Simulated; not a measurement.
## AlP (F-43m): in-plane stress against strain, fitted and tested on a withheld row

The database entry behind the starting cell differs from later determinations by our own check (0.1 to 0.3 % short, probably kX units), so it need not match the best structure at ambient conditions.

System: AlP (F-43m), 1 Al and 1 P in the cell. From the study “AlP (F-43m): modes against biaxial strain in the (111) plane”.

Method: DFT PBE, scalar-relativistic, plane waves, PAW; PAW set soft_1. Settings shared by all rows: cutoff 420 eV. Only the zone centre was solved, so an instability at another wavevector cannot show here.

Stress is positive in compression; energies are extrapolated to zero smearing, and E0 is that at rest; the axis is the normal of the plane; the edges not held and the atoms are relaxed in each cell.

Results; the value marked ? is withheld:

| strain (%) | in-plane stress (GPa) |
| --- | --- |
| -4 | ? |
| -3 | 6.00 |
| -2 | 3.90 |
| -1 | 1.90 |
| 0 | 0.01 |
| 1 | -1.78 |
| 2 | -3.45 |
| 3 | -5.01 |
| 4 | -6.45 |

Q: Fit the rows given and predict the in-plane stress at strain = -4 %.

**Law.** Hooke's law makes the stress proportional to the strain at first, and higher-order elasticity bends the line, so a cubic is fitted; stress is positive in compression. In symbols, σ = c0 + c1 x + c2 x² + c3 x³, x in %, with in-plane stress in GPa.

**Fit.** Least squares on 8 rows gives c0 = 0.007619, c1 = -1.84, c2 = 0.054167 and c3 = 5.5556e-4.

| strain (%) | computed | fit | computed − fit |
| --- | --- | --- | --- |
| -3 | 6.00 | 6.000 | 0.000 |
| -2 | 3.90 | 3.900 | 0.000 |
| -1 | 1.90 | 1.901 | -0.001 |
| 0 | 0.01 | 0.008 | 0.002 |
| 1 | -1.78 | -1.778 | -0.002 |
| 2 | -3.45 | -3.451 | 0.001 |
| 3 | -5.01 | -5.010 | 0.000 |
| 4 | -6.45 | -6.450 | 0.000 |

The slope at zero strain gives a biaxial modulus of −100 c1 = 184 GPa in the (111) plane.

**Prediction.** At strain = -4 % the law predicts 8.199 GPa. The computed value is 8.21 GPa, 0.011 above the prediction (0.1 % of it). The row lies beyond the fitted rows, so this is an extrapolation. The miss is 8.4 times the rms residual of the fit, 0.001.

Measured cost of this study's runs, whether or not they are used above (PBE, AlP, 2 atoms, cutoff 420 eV), all on 4 threads of Arm Neoverse V1, shared host:

| run | k-mesh | runs | wall time |
| --- | --- | --- | --- |
| cell relaxation | 8×8×8 | 1 | 1.8 s |
| cell relaxation | 12×12×12 | 9 | 1.9 to 11 s each |
| DFPT phonons | 12×12×12 | 9 | 17 to 26 s each |

[Hosts, paths, dates, database ids (printed as entryN), source tags and the programs' standing remarks are cut or masked in the printed files.]
